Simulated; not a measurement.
System: NH4Br (P-43m).

```xyz
6
Lattice="4.0000 0.0000 0.0000 0.0000 4.0000 0.0000 0.0000 0.0000 4.0000" Properties=species:S:1:pos:R:3 pbc="T T T"
H     0.5920    0.5920    0.5920
H     0.5920    3.4080    3.4080
H     3.4080    3.4080    0.5920
H     3.4080    0.5920    3.4080
Br    2.0000    2.0000    2.0000
N     0.0000    0.0000    0.0000
```

The cell and positions come from the Crystallography Open Database and are kept as given unless a step says otherwise. PAW set soft_2, made with PBE.

Gaps computed with an electronic-structure code without a self-energy: LDA 3.93 eV, PBE 4.22 eV, PBE+SOC 4.15 eV, r2SCAN 4.82 eV and PBE0 6.16 eV. The mean ε∞ by PBE perturbation theory is 3.10.

**Question.** Estimate the G0W0@PBE gap with 4×4×4 mesh, 411 empty bands, screening to 200 eV, default PAW files.

About 6.67 eV: on its mesh the run moves the gap from 4.22 eV by +2.45 eV. Among the scalar-relativistic levels given, PBE0 is nearest (−0.51 eV). One-shot corrections scale roughly with one over ε∞, here 0.32. Spin-orbit coupling is not in that value; its −0.07 eV at the PBE level would bring it to about 6.59 eV. Bands and cutoff are finite, so the gap is not at the basis limit. The miss can reach some tenths of an eV and take either sign; the mesh is an error of its own. The 4×4×4 mesh is coarse for this cell (its supercell is 16 Å along the shortest edge). The RPA ε∞ on it, from the PBE start, is 2.91; such meshes misread the long-range screening, most where the gap is narrow. The many-body steps are scalar-relativistic: spin-orbit coupling is not in them.

Wall times in the study that this comes from, which may hold more runs than are used here (H4BrN, 6 atoms), all on 1 × NVIDIA H100 80GB HBM3 (shared by up to 3 runs) with 3 threads of AMD EPYC 7R13 (Zen 3), shared host:

| run | level | k-mesh | cutoff | empty bands | screening cutoff | frequencies | wall time |
| --- | --- | --- | --- | --- | --- | --- | --- |
| SCF and bands | PBE | 6×6×6 | 420 eV | – | – | – | 8.2 s |
| G0W0 | PBE | 4×4×4 | 420 eV | 411 | 200 eV | contour deformation | 16 s |
| SCF and bands | r2SCAN | 6×6×6 | 500 eV | – | – | – | 7.8 s |
| SCF and bands | PBE, spin-orbit | 6×6×6 | 420 eV | – | – | – | 6.3 s |
| dielectric response | PBE | 6×6×6 | 420 eV | – | – | – | 5 s |
| SCF and bands | PBE0 | 4×4×4 | 420 eV | – | – | – | 12 s |
| SCF and bands | LDA | 6×6×6 | 420 eV | – | – | – | 2.8 s |

[Paths, hosts, dates, memory and timing lines, banners, echoed tables and standing remarks are left out of the program output.]

[Logs are printed without paths, hosts, clocks, repeated set-up lines and the standing remarks that a program may print on its own settings, such as how far it seeks lower states.]

[Runs of the session that timed out or met a known fault of the program may be left out.]

[Cells called generated may have been cut or substituted from an entry of the Crystallography Open Database or the Materials Project.]

[Hosts, paths, dates, database ids (printed as entryN), source tags and the programs' standing remarks are cut or masked in the printed files.]
